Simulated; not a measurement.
# LiBr (Fm-3m):H_i (+1), local modes and isotope shifts

Aim: the vibrational modes that H_i brings to LiBr (Fm-3m) at charge +1. Model: a cell of 54 host atoms with 1 H put in, relaxed beforehand.

Program: an electronic-structure code. Level of theory: plane-wave PAW DFT, PBE; finite-displacement force constants among the atoms nearest to a defect, the others at rest. Results are calculated unless marked as measured.

## (1) Starting point

The cell holds 55 atoms: 27 Li, 27 Br and 1 H. Its edges and angles: a = 11.686 Å, b = 11.686 Å, c = 11.686 Å, α = 60.0°, β = 60.0°, γ = 60.0°. It derives from LiBr (space group Fm-3m). Nearest the centre at fractional (0.417, 0.583, 0.583): Br28 at 1.22 Å, H55 at 1.34 Å, Li35 at 1.71 Å, Br16 at 2.82 Å, Br34 at 3.10 Å, Br12 at 3.10 Å, Br30 at 3.15 Å, Li51 at 3.19 Å. The cell carries charge +1.

The cell's shortest repeat is 11.7 Å.

## (2) Vibrational modes, charge +1

Displacing only the atoms next to the defect is far cheaper than the whole cell and serves for modes that stay there; each atom costs up to six self-consistent solves.

The 5 atoms nearest to the defect's light atom are displaced in turn, the others stay at rest.

Contents of phon.qp1/input.yaml:

```yaml
crystal:
  lattice:
    - [0.0, 8.26332067, 8.26332067]
    - [8.26332067, 0.0, 8.26332067]
    - [8.26332067, 8.26332067, 0.0]
  atoms:
    - { symbol: Li, position: [0.00139960809, -0.00163170204, 0.00152906362] }
    - { symbol: Br, position: [0.16547021073, 0.16001411365, 0.17305659216] }
    - { symbol: Li, position: [-0.01169256002, 0.01145357908, 0.3202620548] }
    - { symbol: Br, position: [0.16546568742, 0.16002482568, 0.5043468169] }
    - { symbol: Li, position: [-0.01173379792, 0.01148934431, 0.68286837693] }
    - { symbol: Br, position: [0.16764210625, 0.16655319458, 0.83434113933] }
    - { symbol: Li, position: [0.00300123109, 0.33474830454, 0.00038521093] }
    - { symbol: Br, position: [0.16600748639, 0.49758625734, 0.16964091389] }
    - { symbol: Li, position: [-9.903671e-05, 0.33150169581, 0.33574529983] }
    - { symbol: Br, position: [0.16733131151, 0.49842002852, 0.49876997635] }
    - { symbol: Li, position: [0.00299525537, 0.33473634314, 0.66468933524] }
    - { symbol: Br, position: [0.16733919138, 0.49842591102, 0.83832418826] }
    - { symbol: Li, position: [-0.00183000175, 0.66312720993, 0.00535088521] }
    - { symbol: Br, position: [0.16438127138, 0.83538035897, 0.16451956339] }
    - { symbol: Li, position: [-0.00184467269, 0.66310724054, 0.33625244821] }
    - { symbol: Br, position: [0.18975034802, 0.80997056517, 0.50157494] }
    - { symbol: Li, position: [-0.00563725678, 0.65771945762, 0.67537178395] }
    - { symbol: Br, position: [0.16434293476, 0.83541521162, 0.8385640321] }
    - { symbol: Li, position: [0.33663731095, 0.00164401012, -0.00227807488] }
    - { symbol: Br, position: [0.50009269825, 0.16483181083, 0.1689760068] }
    - { symbol: Li, position: [0.34201930016, 0.0054120622, 0.32768431533] }
    - { symbol: Br, position: [0.50239682947, 0.17069292882, 0.49899012433] }
    - { symbol: Li, position: [0.33661923077, 0.00165025677, 0.66689186595] }
    - { symbol: Br, position: [0.50240032152, 0.1706935672, 0.83078712453] }
    - { symbol: Li, position: [0.33153308779, 0.32968246805, 0.00551766887] }
    - { symbol: Br, position: [0.50341305043, 0.49634908084, 0.16461792819] }
    - { symbol: Li, position: [0.33151015223, 0.32966937475, 0.33615851352] }
    - { symbol: Br, position: [0.48147538707, 0.51824248059, 0.50148345784] }
    - { symbol: Li, position: [0.32630307425, 0.32517678558, 0.67566192601] }
    - { symbol: Br, position: [0.50339177308, 0.49636869292, 0.8384307319] }
    - { symbol: Li, position: [0.33388835727, 0.66583044883, 0.00153604166] }
    - { symbol: Br, position: [0.50133561992, 0.83242290004, 0.16476077018] }
    - { symbol: Li, position: [0.3337271217, 0.66618205988, 0.29861090234] }
    - { symbol: Br, position: [0.50133182003, 0.83242131301, 0.50433471191] }
    - { symbol: Li, position: [0.33372344113, 0.66627378257, 0.70421958441] }
    - { symbol: Br, position: [0.50216539047, 0.83374951009, 0.83347809066] }
    - { symbol: Li, position: [0.6650495651, -0.00320588858, 0.00265823005] }
    - { symbol: Br, position: [0.83370012468, 0.16607387761, 0.16294837351] }
    - { symbol: Li, position: [0.66505831399, -0.0031752131, 0.33830070604] }
    - { symbol: Br, position: [0.83361606794, 0.16613230175, 0.50155955509] }
    - { symbol: Li, position: [0.66823813795, -0.00016493079, 0.66741528442] }
    - { symbol: Br, position: [0.83369669756, 0.16607182779, 0.84019029974] }
    - { symbol: Li, position: [0.66612873229, 0.33365137228, 0.00154542626] }
    - { symbol: Br, position: [0.8290598621, 0.49735678317, 0.1723288705] }
    - { symbol: Li, position: [0.67884455919, 0.32091561413, 0.32049046962] }
    - { symbol: Br, position: [0.82905479571, 0.49735499684, 0.50412120047] }
    - { symbol: Li, position: [0.67888837231, 0.32087383823, 0.68261597321] }
    - { symbol: Br, position: [0.83492976264, 0.49966047182, 0.83414184422] }
    - { symbol: Li, position: [0.67012038849, 0.66823671428, -0.00245957063] }
    - { symbol: Br, position: [0.83320659286, 0.83211322471, 0.16878007935] }
    - { symbol: Li, position: [0.6746140539, 0.67342851495, 0.32736415215] }
    - { symbol: Br, position: [0.83973644236, 0.83428695952, 0.49878162107] }
    - { symbol: Li, position: [0.67013037277, 0.66821288383, 0.66698221879] }
    - { symbol: Br, position: [0.83972170064, 0.83428817476, 0.83009064779] }
    - { symbol: H, position: [0.33583437246, 0.66385616303, 0.50152882255] }
  host:
    repeats: [3, 3, 3]
    atoms:
      - { symbol: Li, position: [0.0, 0.0, 0.0] }
      - { symbol: Br, position: [0.5, 0.5, 0.5] }
total_charge: 1
basis:
  ecutwfc: 340
  xc_grid: 2
hamiltonian:
  xc: pbe
kpoints:
  mp_grid: { grid: [1, 1, 1] }
scf:
  occupations: { method: fermi_dirac, width: 0.01 }
  max_iter: 100
output: {}
checkpoint:
  read: "../qp1.relax_smeared.run"
  write: "../phon.qp1.run"
  compress: false
  write_wavefunctions: false
  write_every: 100000
phonons:
  supercell: [1, 1, 1]
  displaced_sites: [15, 27, 32, 34, 54]
```

On the command line:

```console
dft run input.yaml --threads 4 --pin off --max-ram 7536MiB --backend cpu --events-out ev --progress --plain --runs-dir out
```

Numbers of over 12 decimals in the logs are rounded to 6 here.

The log of the run:

```text
[... repeated set-up lines and file paths are left out, and long positions are rounded to six places ...]
Warning: basis.ecutwfc = 340 eV is below the records' recommended 420 eV, and the density's cutoff is lower with it unless basis.ecutrho_ratio is high enough to keep the records' density cutoff: compare with a run at a higher cutoff
Engine: dft, aarch64-unknown-linux-gnu
Pseudopotentials: kind: paw
Pseudopotential: Li, paw, valence charge 3, recommended cutoff 420 eV (normal), Li.paw
Pseudopotential: Br, paw, valence charge 7, recommended cutoff 420 eV (normal), Br.paw
Pseudopotential: H, paw, valence charge 1, recommended cutoff 420 eV (normal), H.paw
Functional definition: PBE
  parameter kappa = 0.804
  parameter beta = 0.066725
  exchange = pbe_x(kappa = kappa, mu = beta*pi^2/3)
  correlation = pbe_c(beta = beta)
Crystal: 55 atoms, lattice volume = 1128.480 Å³
Basis set: ecut = 340 eV, 16145 PW (Γ), exchange–correlation on 144×144×144 points (8 copies of the dense FFT grid, shifted against one another)
Bands: 190, of which v1, the nominal top of the filled ones, is band 135 counted from 1 (134 counted from 0)
Symmetry: 1 space group operations
k-points: 1
Non-local potential: Li, projectors of the file, l = 0: 3, l = 1: 2, l = 2: 1
Non-local potential: Br, projectors of the file, l = 0: 2, l = 1: 2, l = 2: 2
Non-local potential: H, projectors of the file, l = 0: 2, l = 1: 1
PAW form: soft (Blöchl's): semilocal exchange-correlation on the pseudo side does not see the compensation charge
PAW one-centre angular grid: Li, 110 points (default); XC on 64 Gauss nodes
PAW one-centre angular grid: Br, 110 points (default); XC on 64 Gauss nodes
PAW one-centre angular grid: H, 110 points (default); XC on 64 Gauss nodes
Initial density: read from a saved state, or passed on in memory by an earlier SCF of this step, an earlier step, the calling program or the single point that the run made first
Initial wavefunctions: those read from a saved state, or passed on in memory by an earlier step or the calling program
Functional: x = pbe(κ = 0.804, μ = 0.219515), c = pbe(β = 0.066725)
iter 1 solved again at ethr=1.44e-11 eV; its pass at ethr=3.10e-3 eV (dr2=3.88e-8 eV) is discarded
SCF iter   1: F=—  HF=-80772.423247 eV  |F-HF|=—  |Δ(HF+E_count)|=         —  Δρ=1.87e-6  dr2=3.89e-8  ethr=1.44e-11  ⟨swp⟩=1.0  Hψ=527  notcnv=0
preconditioner: auto → Resta (q_TF=auto, 2.150 Å⁻¹)  ε∞=2.9  [insulator: Δε(μ)=4.517 eV  Ē_g=11.680 eV  σ=0.010 eV  W_gap=1.00  n_scr=168 (ndim 8)  ℏωp=16.2 eV  f_vac=0.000  D(μ)=0.00/eV (n_scr^D=0)  ε∞_Penn≈2.9]
SCF iter   2: F=—  HF=-80772.423247 eV  |F-HF|=—  |Δ(HF+E_count)|=   2.76e-8  Δρ=1.13e-6  dr2=1.49e-8  ethr=1.44e-11  ⟨swp⟩=2.0  Hψ=203  notcnv=0
SCF iter   3: F=—  HF=-80772.423247 eV  |F-HF|=—  |Δ(HF+E_count)|=   2.10e-8  Δρ=1.64e-7  dr2=5.58e-10  ethr=5.50e-12  ⟨swp⟩=2.0  Hψ=314  notcnv=0
SCF iter   4: F=-80772.423247 eV  HF=-80772.423247 eV  |F-HF|=4.37e-11  |Δ(HF+E_count)|=  5.24e-10  Δρ=4.11e-8  dr2=1.64e-11  ethr=1.00e-12  ⟨swp⟩=4.0  Hψ=673  notcnv=0
SCF 1 converged in 4 iterations: F = -80772.423247 eV  dr2 = 1.64e-11
[...]
SCF 2 converged in 7 iterations: F = -80772.423239 eV  dr2 = 8.28e-13
[...]
SCF 3 converged in 9 iterations: F = -80772.423227 eV  dr2 = 4.90e-12
[...]
SCF 4 converged in 7 iterations: F = -80772.423226 eV  dr2 = 7.94e-13
[...]
SCF 5 converged in 9 iterations: F = -80772.423240 eV  dr2 = 5.15e-12
[...]
SCF 6 converged in 7 iterations: F = -80772.423243 eV  dr2 = 9.89e-13
[...]
SCF 7 converged in 9 iterations: F = -80772.423241 eV  dr2 = 2.24e-12
[...]
SCF 8 converged in 7 iterations: F = -80772.423240 eV  dr2 = 8.48e-13
[...]
SCF 9 converged in 9 iterations: F = -80772.423242 eV  dr2 = 2.32e-12
[...]
SCF 10 converged in 7 iterations: F = -80772.423242 eV  dr2 = 8.79e-13
[...]
SCF 11 converged in 9 iterations: F = -80772.423241 eV  dr2 = 3.54e-12
[...]
SCF 12 converged in 7 iterations: F = -80772.423245 eV  dr2 = 7.94e-13
[...]
SCF 13 converged in 9 iterations: F = -80772.423247 eV  dr2 = 2.47e-12
[...]
SCF 14 converged in 7 iterations: F = -80772.423242 eV  dr2 = 9.73e-13
[...]
SCF 27 converged in 9 iterations: F = -80772.423234 eV  dr2 = 4.35e-12
[...]
SCF 28 converged in 7 iterations: F = -80772.423237 eV  dr2 = 7.23e-13
[...]
SCF 29 converged in 9 iterations: F = -80772.423229 eV  dr2 = 3.50e-12
[...]
SCF 30 converged in 7 iterations: F = -80772.423243 eV  dr2 = 9.91e-13
[...]
SCF 31 converged in 9 iterations: F = -80772.423241 eV  dr2 = 2.42e-12
SCF converged after 4 iterations
Free energy (F): -80772.423247 eV
Harris-Foulkes:  -80772.423247 eV  (|F-HF|=4.37e-11)
Internal energy: -80772.423247 eV  (E = F + TS)
E sigma→0 (E₀):  -80772.423247 eV
Fermi energy:    4.327651 eV
--- Per-component energies (eV) ---
  E_band       = -2761.584292
  E_kinetic    = 4216.419334
  E_local      = -8505.306620  (includes V_loc(G=0)·N_el)
  E_nonlocal   = 1002.631262
  E_hartree    = 2191.303108
  E_xc         = -7455.179757
  E_vxc        = -3200.289257  (∫ρ·V_xc dr)
  E_paw        = -61225.844524  (= ΣΔE_a)
  E_vpaw       = -657.645958  (= ΣTr[D̂ρ^β])
  E_aug_tail   = 0.000702  (compensation charges beyond the density's cutoff)
  E_ewald      = -10996.446754
  E_smearing   = -0.000000  (= −TS)
  E_closure    = -0.000000  (closes the sum)
  E_deformation_potential = 10.549245  (in the stress; not in F)
  Σ components = -80772.423247   (vs F -80772.423247, Δ=0.00e0)
--- Forces (eV/Å), atoms counted from 1 ---
  atom   1  Li     0.00046552     0.00025441    -0.00002753
  atom   2  Br    -0.00043145    -0.00028882     0.00111557
  [... 9 atoms left out ...]
  atom  12  Br     0.00049160     0.00020168    -0.00017271
  [... 3 atoms left out ...]
  atom  16  Br     0.00255694    -0.00273426     0.00033456
  [... 11 atoms left out ...]
  atom  28  Br    -0.00046821     0.00165498     0.00035342
  atom  29  Li     0.00005216     0.00036069     0.00059908
  atom  30  Br     0.00031608    -0.00031231     0.00000992
  [... 3 atoms left out ...]
  atom  34  Br     0.00018853    -0.00005064     0.00005353
  atom  35  Li    -0.00039500     0.00016529    -0.00042114
  [... 11 atoms left out ...]
  atom  47  Li    -0.00127827    -0.00024955    -0.00007841
  [... 3 atoms left out ...]
  atom  51  Li     0.00014228     0.00034612    -0.00047926
  [... 3 atoms left out ...]
  atom  55  H      0.00170472    -0.00135083     0.00011145
  max |Σ_I F_I| component: 2.39e-5 eV/Å
--- Band table (eV) ---
  k-point 0: bands = ["-42.4523", "-42.4520", "-42.4214", "-42.4211", [... 182 left out ...] "11.1726", "11.2360", "11.2413", "11.2426"]
--- Phonons: 30 displaced members + reference (amplitude 0.0025 Å, Σ member SCF iterations 240) ---
  symmetry images taken by strict's conditions (phonons.symmetry_images: auto; settled by no image being taken that strict refuses)
  force constants formed among 5 of 55 sites (Br 15, Br 27, Li 32, Li 34, H 54); the other 50 at rest. The modes move the named sites alone.
  the frequencies, the zero-point energy and the sums are of the block with the acoustic sum rule laid on its rows. Row sums over every site: 5.6e-4 eV/Å² at the most
  transpose residual: 6.2e-5 eV/Å²
  largest component of a force at the reference: 2.7e-3 eV/Å on a named site, 2.1e-3 eV/Å on a site at rest
  frequencies among the named sites at Γ of the cell (cm⁻¹): 40.54 63.65 66.04 68.29 73.07 141.89 144.21 205.45 248.62 260.74 266.36 285.01 643.80 769.12 991.10
  unstable modes among the named sites: 0
  frequencies as built, with no sum rule (cm⁻¹): 40.53 63.66 66.04 68.29 73.09 141.90 144.22 205.45 248.66 260.74 266.36 285.05 643.80 769.23 991.09
  zero-point energy: 0.264576 eV/cell   skipped modes (ω ≤ 0): 0
  not written: the harmonic force-constant file, the file of eigenvectors (these modes' are written with the force constants), the density of states and the dispersion, which are of every site
```

The job ended after 3.3 min (4 threads of Arm Neoverse N1, shared host; peak memory 0.88 GiB; 13 min of CPU time).

In the SCF lines HF is the Harris–Foulkes energy and dr2 the Hartree energy of the density residual, in eV; the loop may stop once dr2 is under the threshold and the program's other checks hold. Hψ counts applications of the Hamiltonian.

Frequencies (cm⁻¹): 41, 64, 66, 68, 73, 142, 144, 205, 249, 261, 266, 285, 644, 769, 991.

The highest modes, neighbours within 0.3 cm⁻¹ together, with the atoms that hold the largest share of the mass-weighted motion:

| mode (cm⁻¹) | modes | mostly on | share |
| --- | --- | --- | --- |
| 991 | 1 | H55 | 0.98 |
| 769 | 1 | H55 | 0.98 |
| 644 | 1 | H55 | 0.99 |
| 285 | 1 | 2 Li atoms | 1.00 |
| 266 | 1 | 2 Li atoms | 1.00 |
| 261 | 1 | 2 Li atoms | 0.98 |
| 249 | 1 | 2 Li atoms | 0.98 |
| 205 | 1 | 2 Br atoms | 1.00 |
| 144 | 1 | 2 Li atoms | 1.00 |
| 142 | 1 | 2 Li atoms | 1.00 |
| 73 | 1 | 2 Br atoms | 0.99 |
| 68 | 1 | 2 Br atoms | 0.99 |

Displacements in the mode at 991 cm⁻¹, the longest set to 1:

```
atom     x      y     z
 H55  0.71  -0.71  0.00
Li33  0.02  -0.02  0.00
Li35  0.02  -0.02  0.00
```

The same force constants with one atom's mass changed (harmonic; one of equivalent atoms and modes; a selection: the three modes with most weight on each atom were tried, and rows pass where the shift fits the atom's share). 0.113 u is the muon, whose zero-point motion makes the harmonic value poor.

```
atom  mass (u)  new mass (u)  mode (cm⁻¹)  with the new mass (cm⁻¹)  old over new
 H55     1.008         0.113          991                      2925         0.339
 H55     1.008         0.113          769                      2278         0.338
 H55     1.008         0.113          644                      1913         0.337
 H55     1.008         2.014          991                       710         1.397
 H55     1.008         2.014          769                       549         1.401
 H55     1.008         2.014          644                       457         1.408
 H55     1.008         3.016          991                       588         1.687
 H55     1.008         3.016          769                       453         1.697
 H55     1.008         3.016          644                       375         1.716
Li35     6.940         6.015          285                       298         0.957
```

## (3) Outcome

```json
{
 "atoms displaced": "5",
 "highest modes": "991, 769, 644, 285 cm⁻¹",
 "highest mode lies on": "H55, share 0.98"
}
```

What this shows: The highest mode among the displaced atoms lies at 991 cm⁻¹, with a share of 0.98 on H55. More than 3 % above the host's highest zone-centre mode (321 cm⁻¹, from a linear-response run of the host's unit cell, which may be at another functional or a lower cutoff, so it is good to some per cent) lie 991 cm⁻¹ (H55), 769 cm⁻¹ (H55), 644 cm⁻¹ (H55). A mode above the host's spectrum can't spread into the crystal, and holding atoms can only lower the highest mode, so that one is local unless the host has higher modes off the zone centre. In the relaxed cell the nearest neighbours of H55 are Br28 at 1.70 Å, Br16 at 1.71 Å and Li33 at 2.37 Å. Deuterium moves the 991 cm⁻¹ mode to 710 cm⁻¹, a ratio of 1.397 against √2 = 1.414 for a hydrogen on a fixed wall. Limits: harmonic modes at zero temperature, the far atoms held, one cell of 55 atoms sampled at the zone centre, and PBE's own bond lengths, which move frequencies by a few per cent.

[Logs are printed without paths, hosts, clocks, repeated set-up lines and the standing remarks that a program may print on its own settings, such as how far it seeks lower states.]

[Hosts, paths, dates, database ids (printed as entryN), source tags and the programs' standing remarks are cut or masked in the printed files.]

[For some hosts the program warned that the k-mesh of the response run may be too coarse for force constants and the static dielectric constant; such warnings are not shown here.]
